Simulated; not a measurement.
# C (Fd-3m, 2 atoms in the cell) under uniaxial strain along [110], part 2 of 2

Aim: how do the optical modes of C (Fd-3m, 2 atoms in the cell) shift and split under this strain?

DFT LDA, scalar-relativistic, plane waves, PAW; PAW set soft_1.

So far, mean static dielectric tensor (ions relaxed, fixed cell): step 5 (modes at rest) 5.76.

## (6) A member of the series: uniaxial strain of +4 % along [110]

The cell takes a uniaxial strain of +4 % along [110]. The strained length and the angles are held, while the rest of the cell and the atoms relax.

input.yaml

```yaml
crystal:
  lattice:
    - [0.0356726413, 1.8006899756, 1.7588699356]
    - [1.8006899756, 0.0356726413, 1.7588699356]
    - [1.836362617, 1.836362617, 1.0e-10]
  atoms:
    - { symbol: C, position: [0.500334529, 0.500334529, 0.499665471] }
    - { symbol: C, position: [0.749665471, 0.749665471, 0.750334529] }
  conventional_axes: [[0, 0, 1], [1, -1, 0], [1, 1, -1]]
kpoints:
  mp_grid: { grid: [12, 12, 12] }
hamiltonian:
  xc: lda
  pseudopotentials: { kind: paw, paw: { folder: soft_1 }, xc_functional: pbe }
scf:
  occupations: { method: fixed }
output:
  forces: true
  stress: true
  eigenvalues: true
relax:
  adjacent_minimum: "off"
  f_tol: 0.001
  max_steps: 60
  cell: { stress_tol: 0.01, fix: [a, angles] }
```

Launch:

```sh
$ dft run input.yaml --threads 4 --pin off --max-ram 10240MiB --backend cpu --events-out ev --progress --plain --runs-dir out
```

Numbers of over 12 decimals in the logs are rounded to 6 here.

The program printed:

```text
[...]
Crystal: 2 atoms, lattice volume = 11.402 Å³
Basis set: ecut = 420 eV, 229 PW (Γ)
Bands: 8, of which v1, the nominal top of the filled ones, is band 4 counted from 1 (3 counted from 0)
Symmetry: 8 space group operations
[...]
k-points: 280 of 1728
[...]
--- Band table (eV; the first three rows and the last of 280) ---
[...]
--- Relaxed structure (4 steps of the walk, 4 accepted, 2 SCFs on fresh bases) ---
[...]
cell:  # Å, volume = 11.3857 Å³
    - [0.035804, 1.800558, 1.756665]
    - [1.800558, 0.035804, 1.756665]
    - [1.836362617, 1.836362617, 1.0220306217575448e-10]
  atoms:
    - { symbol: C, position: [0.500393, 0.500393, 0.499607] }
    - { symbol: C, position: [0.749607, 0.749607, 0.750393] }
[key lines of the parts left out:]
SCF converged after 3 iterations
Free energy (F): -485.929921 eV
Fermi energy:    13.236064 eV
P = ⅓ Tr σ = -14.1386 GPa (-141.386 kbar)
```

Run time: 25 s. Hardware: 4 threads of Intel Xeon at 2.50GHz (Skylake/Cascade Lake), shared host; peak memory 0.33 GiB; 35 s of CPU time.

The steps of the relaxation:

| step | energy less that of the first step (eV) | largest force component (eV/Å) | pressure (GPa) | volume (Å³) |
| --- | --- | --- | --- | --- |
| 1 | 0.0000 | 0.0111 | -14.71 | 11.40 |
| 2 | -0.0001 | 0.0073 | -14.26 | 11.39 |
| 3 | -0.0001 | 0.0005 | -14.14 | 11.39 |
| 4* | -0.0001 | 0.0005 | -14.15 | 11.39 |
| 5 | -0.0001 | 0.0004 | -14.14 | 11.39 |
| 6* | -0.0001 | 0.0004 | -14.14 | 11.39 |

Relaxation steps marked * repeat the geometry before them on a plane-wave basis chosen anew for their cell, so energy and pressure can jump there.

The run keeps the 8 symmetry operations that it works with, so distortions that break them were not tested.

| conventional cell, symmetrised | before | after | change |
| --- | --- | --- | --- |
| a (Å) | 2.496 | 2.496 | -0.0 % |
| b (Å) | 2.597 | 2.597 | +0.0 % |
| c (Å) | 3.518 | 3.513 | -0.1 % |
| volume (Å³/atom) | 5.70 | 5.69 | -0.1 % |

The relaxed structure:

```
C
1.0
     0.03580    1.80056    1.75667
     1.80056    0.03580    1.75667
     1.83636    1.83636    0.00000
C
2
Direct
  0.50039 0.50039 0.49961
  0.74961 0.74961 0.75039
```

Numbers from this step:

- pressure: -14.14 GPa
- gap on the k-mesh: 3.314 eV
- volume per atom: 5.693 Å³

The largest force component left is 0.37 meV/Å.

## (7) Zone-centre modes of the member: uniaxial strain of +4 % along [110]

The zone-centre modes follow for uniaxial strain of +4 % along [110].

input.yaml, the sections that differ from step 6:

```yaml
crystal:
  lattice:
    - [0.0358044281, 1.8005581888, 1.7566652148]
    - [1.8005581888, 0.0358044281, 1.7566652148]
    - [1.836362617, 1.836362617, 1.0e-10]
  atoms:
    - { symbol: C, position: [0.5003934421, 0.5003934421, 0.4996065579] }
    - { symbol: C, position: [0.7496065579, 0.7496065579, 0.7503934421] }
output:
  eigenvalues: true
phonons:
  method: dfpt
# kpoints, hamiltonian, scf: as in step 6
# relax: removed
```

The program printed:

```text
zone centre: on kpoints.mp_grid the ground state, and the responses unless they are solved on pairs of k-points, stand on 476 of the mesh's 1728 k-points, reduced under 2 symmetry operations, with k and −k counted as one. Each operation leaves every solved displacement unchanged or reverses it
[...]
Crystal: 2 atoms, lattice volume = 11.386 Å³
Basis set: ecut = 420 eV, 229 PW (Γ), exchange–correlation on 40×40×40 points (8 copies of the dense FFT grid, shifted against one another)
Bands: 8, of which v1, the nominal top of the filled ones, is band 4 counted from 1 (3 counted from 0)
Symmetry: 8 space group operations
k-points: 476 of 1728 (irreducible under 2 space group operations, time reversal used)
[...]
SCF iter   1: F=—  HF=-486.599535 eV  |F-HF|=—  |Δ(HF+E_count)|=         —  Δρ=1.39e-1  dr2=1.56e0  ethr=3.10e-3  ⟨swp⟩=3.9  Hψ=21809  notcnv=0  defer=879
[...]
SCF iter   8: F=-485.929922 eV  HF=-485.929922 eV  |F-HF|=7.39e-13  |Δ(HF+E_count)|=  9.29e-11  Δρ=2.37e-7  dr2=1.85e-12  ethr=1.25e-12  ⟨swp⟩=7.0  Hψ=19917  notcnv=0
SCF 1 converged in 8 iterations: F = -485.929922 eV  dr2 = 1.85e-12
[...]
SCF converged after 8 iterations
Free energy (F): -485.929922 eV
[...]
Internal energy: -485.929922 eV  (E = F + TS)
E sigma→0 (E₀):  -485.929922 eV
Fermi energy:    13.236064 eV
[...]
--- Band table (eV; the first three rows and the last of 476) ---
[...]
--- Phonons (Γ-DFPT): 2 representative perturbations + reference, on 476 of 1728 k-points (Σ response iterations 6) ---
[...]
ASR residual: 9.776e-5 → 0.000e0 eV/Å²; symmetrization residual: 1.328e-9 eV/Å²
  ASR residual per site (eV/Å²): 9.78e-5 9.78e-5
  Γ frequencies (cm⁻¹): 0.00 0.00 0.00 1213.62 1289.43 1326.46
  non-analytic LO–TO correction: not included (Born effective charges unavailable; polar crystals: no LO–TO splitting at Γ)
```

Run time: 23 s. Hardware: 4 threads; peak memory 0.42 GiB; 29 s of CPU time.

Numbers from this step:

```
sum-rule residual before enforcement                    : 9.78e-5 eV/Å²
point group                                             : mmm
highest optical mode at the zone centre (no LO-TO term) : 1326 cm⁻¹
lowest optical zone-centre mode                         : 1214 cm⁻¹
```

Patterns of degenerate modes are one choice out of their space. Modes at Γ:

```
mode  frequency (cm⁻¹)  symmetry
   1               0.0  acoustic
   2               0.0  acoustic
   3               0.0  acoustic
   4            1213.6       B3g
   5            1289.4        Ag
   6            1326.5       B2g
```

Displacements in mode 4 (1213.6 cm⁻¹), the largest set to 1:
```
C1   1.00  1.00  0.00
C2  -1.00 -1.00  0.00
```

Displacements in mode 6 (1326.5 cm⁻¹), the largest set to 1:
```
C1   1.00 -1.00  0.00
C2  -1.00  1.00  0.00
```

The lowest optical mode is real, 1214 cm⁻¹, and the highest lies at 1326.5 cm⁻¹.

## (8) Relaxation of a member: uniaxial strain of -4 % along [110]

The cell takes a uniaxial strain of -4 % along [110]. The strained length and the angles are held, while the rest of the cell and the atoms relax.

input.yaml, the sections that differ from step 7:

```yaml
crystal:
  lattice:
    - [-0.0355527891, 1.7306567431, 1.772965335]
    - [1.7306567431, -0.0355527891, 1.772965335]
    - [1.6951039539, 1.6951039539, 0.0]
  atoms:
    - { symbol: C, position: [0.4994235258, 0.4994235258, 0.5005764742] }
    - { symbol: C, position: [0.7505764742, 0.7505764742, 0.7494235258] }
  conventional_axes: [[0, 0, 1], [1, -1, 0], [1, 1, -1]]
output:
  forces: true
  stress: true
  eigenvalues: true
relax:
  adjacent_minimum: "off"
  f_tol: 0.001
  max_steps: 60
  cell: { stress_tol: 0.01, fix: [a, angles] }
# kpoints, hamiltonian, scf: as in step 7
# phonons: removed
```

The program printed:

```text
[...]
Crystal: 2 atoms, lattice volume = 10.616 Å³
Basis set: ecut = 420 eV, 181 PW (Γ)
Bands: 8, of which v1, the nominal top of the filled ones, is band 4 counted from 1 (3 counted from 0)
Symmetry: 8 space group operations
[...]
k-points: 280 of 1728
[...]
--- Band table (eV; the first three rows and the last of 280) ---
[...]
--- Relaxed structure (7 steps of the walk, 7 accepted, 2 SCFs on fresh bases) ---
[...]
cell:  # Å, volume = 10.6318 Å³
    - [-0.035605, 1.730709, 1.775466]
    - [1.730709, -0.035605, 1.775466]
    - [1.6951039539, 1.6951039539, -4.780427021449936e-11]
  atoms:
    - { symbol: C, position: [0.499179, 0.499179, 0.500821] }
    - { symbol: C, position: [0.750821, 0.750821, 0.749179] }
[key lines of the parts left out:]
SCF converged after 4 iterations
Free energy (F): -485.918703 eV
Fermi energy:    14.584543 eV
P = ⅓ Tr σ = 18.0341 GPa (180.341 kbar)
```

Wall time 30 s (4 threads); peak memory 0.32 GiB; 45 s of CPU time.

The steps of the relaxation:

```
step  energy less that of the first step (eV)  largest force component (eV/Å)  pressure (GPa)  volume (Å³)
   1                                   0.0000                          0.0748           18.87        10.62
   2                                  -0.0001                          0.0408           18.22        10.63
   3                                  -0.0001                          0.0056           17.96        10.63
   4                                  -0.0001                          0.0000           18.05        10.63
   5                                  -0.0001                          0.0003           18.04        10.63
   6                                  -0.0001                          0.0001           18.04        10.63
  7*                                  -0.0001                          0.0001           18.06        10.63
   8                                  -0.0001                          0.0000           18.03        10.63
  9*                                  -0.0001                          0.0000           18.03        10.63
```

Relaxation steps marked * repeat the geometry before them on a plane-wave basis chosen anew for their cell, so energy and pressure can jump there.

The run keeps the 8 symmetry operations that it works with, so distortions that break them were not tested.

```csv
"conventional cell, symmetrised",before,after,change
a (Å),2.397,2.397,-0.0 %
b (Å),2.498,2.498,+0.0 %
c (Å),3.546,3.551,+0.1 %
volume (Å³/atom),5.31,5.32,+0.1 %
```

The relaxed structure:

```xyz
2
Lattice="-0.0356 1.7307 1.7755 1.7307 -0.0356 1.7755 1.6951 1.6951 0.0000" Properties=species:S:1:pos:R:3 pbc="T T T"
C     1.6951    1.6951    1.7726
C     2.5427    2.5427    2.6661
```

This step gave:

```
pressure          : 18.03 GPa
gap on the k-mesh : 3.813 eV
volume per atom   : 5.316 Å³
```

The largest force component left is 0.033 meV/Å.

## (9) Modes of this member: uniaxial strain of -4 % along [110]

The zone-centre modes follow for uniaxial strain of -4 % along [110].

input.yaml, the sections that differ from step 8:

```yaml
crystal:
  lattice:
    - [-0.0356047683, 1.7307087223, 1.775465571]
    - [1.7307087223, -0.0356047683, 1.775465571]
    - [1.6951039539, 1.6951039539, 0.0]
  atoms:
    - { symbol: C, position: [0.4991789898, 0.4991789898, 0.5008210102] }
    - { symbol: C, position: [0.7508210102, 0.7508210102, 0.7491789898] }
output:
  eigenvalues: true
phonons:
  method: dfpt
# kpoints, hamiltonian, scf: as in step 8
# relax: removed
```

The program printed:

```text
[...]
Crystal: 2 atoms, lattice volume = 10.632 Å³
Basis set: ecut = 420 eV, 181 PW (Γ), exchange–correlation on 40×40×40 points (8 copies of the dense FFT grid, shifted against one another)
Bands: 8, of which v1, the nominal top of the filled ones, is band 4 counted from 1 (3 counted from 0)
Symmetry: 8 space group operations
k-points: 476 of 1728 (irreducible under 2 space group operations, time reversal used)
[...]
SCF converged after 7 iterations
Free energy (F): -485.918704 eV
[...]
Internal energy: -485.918704 eV  (E = F + TS)
E sigma→0 (E₀):  -485.918704 eV
Fermi energy:    14.584544 eV
[...]
--- Band table (eV; the first three rows and the last of 476) ---
[...]
ASR residual: 6.923e-4 → 0.000e0 eV/Å²; symmetrization residual: 8.020e-10 eV/Å²
  ASR residual per site (eV/Å²): 6.92e-4 6.92e-4
  Γ frequencies (cm⁻¹): 0.00 0.00 0.00 1322.80 1360.17 1422.05
[...]
```

Run time: 14 s. Hardware: 4 threads; peak memory 0.41 GiB.

Numbers from this step:

```yaml
sum_rule_residual_before_enforcement: 6.92e-4 eV/Å²
highest_optical_mode_at_the_zone_centre_no_lo_to_term: 1422 cm⁻¹
lowest_optical_zone_centre_mode: 1323 cm⁻¹
```

Patterns of degenerate modes are one choice out of their space. Modes at Γ:

| mode | frequency (cm⁻¹) | symmetry |
| --- | --- | --- |
| 1 | 0.0 | acoustic |
| 2 | 0.0 | acoustic |
| 3 | 0.0 | acoustic |
| 4 | 1322.8 | B3g |
| 5 | 1360.2 | Ag |
| 6 | 1422.0 | B2g |

The lowest optical mode is real, 1323 cm⁻¹, and the highest lies at 1422.0 cm⁻¹.

## (10) All members side by side

The members are set side by side, also those not shown above.

Stress is positive in compression; energies are extrapolated to zero smearing, and E0 is that at rest; the edges not held and the atoms are relaxed in each cell. State of the crystal along the series:

```
strain (%)  stress along the axis (GPa)  free strain along [-110] (%)  free strain along [001] (%)  E - E0 (meV/atom)  gap on mesh (eV)
        -4                         54.1                       0.03286                       0.5512              35.89             3.813
        -3                        39.39                       0.02697                       0.4096              19.76             3.925
        -2                        25.48                       0.01953                       0.2698              8.612             4.027
        -1                        12.36                       0.01023                       0.1335              2.106             4.119
         0                    -0.008565                             0                            0                  0             4.202
         1                       -11.64                      -0.01275                      -0.1325              2.018             4.014
         2                       -22.57                      -0.02604                      -0.2619              7.913             3.818
         3                       -32.83                      -0.04055                      -0.3887              17.41             3.568
         4                       -42.41                      -0.05547                      -0.5136              30.28             3.314
```

Optical modes are counted from below at rest and tracked from member to member by their patterns, and modes that stay within 0.3 cm⁻¹ of each other stand once; labels, where given, are those at rest; the edges not held and the atoms are relaxed in each cell. Optical modes along the series:

```
strain (%)  optical mode 1 T2g, moving along [110] (cm⁻¹)  optical mode 2 T2g, moving along [001] (cm⁻¹)  optical mode 3 T2g, moving along [-110] (cm⁻¹)
        -4                                           1422                                           1360                                            1323
        -3                                           1398                                           1350                                            1322
        -2                                           1374                                           1341                                            1322
        -1                                           1348                                           1332                                            1322
         0                                           1323                                           1323                                            1323
         1                                           1296                                           1314                                            1323
         2                                           1269                                           1306                                            1324
         3                                           1242                                           1297                                            1325
         4                                           1214                                           1289                                            1326
```

Value and slope at zero strain of a cubic (a lower polynomial where under five rows exist) through the rows within 2 % of rest. Slopes at rest:

```csv
mode,frequency (cm⁻¹),shift per percent of strain (cm⁻¹),shift per GPa of compressive stress (cm⁻¹)
"optical mode 1 T2g, moving along [110]",1323,-26.17,2.18
"optical mode 2 T2g, moving along [001]",1323,-8.81,0.73
"optical mode 3 T2g, moving along [-110]",1323,0.49,-0.04
```

## (11) What came out

```
members                                                          : 9
highest optical mode at the zone centre (no LO-TO term), at rest : 1323 cm⁻¹
Young’s modulus along [110]                                      : 1200 GPa
optical mode 1 T2g, moving along [110], shift per percent        : -26.17 cm⁻¹
optical mode 2 T2g, moving along [001], shift per percent        : -8.81 cm⁻¹
optical mode 3 T2g, moving along [-110], shift per percent       : 0.49 cm⁻¹
```

**Reading.** The stress changes by 12.00 GPa for each percent, a Young’s modulus of 1200 GPa along [110]. For each percent the free edges respond with -0.01 % along [-110] and -0.13 % along [001]. The strain lowers the symmetry: the level at 1322.6 cm⁻¹ splits, into 1422.0, 1360.2 and 1322.8 cm⁻¹ at -4 %. Within 2 % of rest optical mode 3 T2g, moving along [-110] bends away from a straight line, so a single slope holds only near rest. The fastest shift in the table of slopes is -26.2 cm⁻¹ for each percent (optical mode 1 T2g, moving along [110]), or 2.2 cm⁻¹ for each GPa of compressive stress. For small strain, the measured shift of a line that Raman or infrared light can see, divided by its slope, estimates the stress, if the state of stress is of this kind. These are harmonic frequencies at zero temperature: anharmonic shifts, linewidths and thermal expansion are left out. The PAW files were made for PBE; the program adapts parts of them to the functional of the run, but their partial waves stay those of PBE, an approximation that was not tested in this session. Only the zone centre was solved, so an instability at another wavevector cannot show here.

[Logs are printed without paths, hosts, clocks, repeated set-up lines and the standing remarks that a program may print on its own settings, such as how far it seeks lower states.]

[Hosts, paths, dates, database ids (printed as entryN), source tags and the programs' standing remarks are cut or masked in the printed files.]
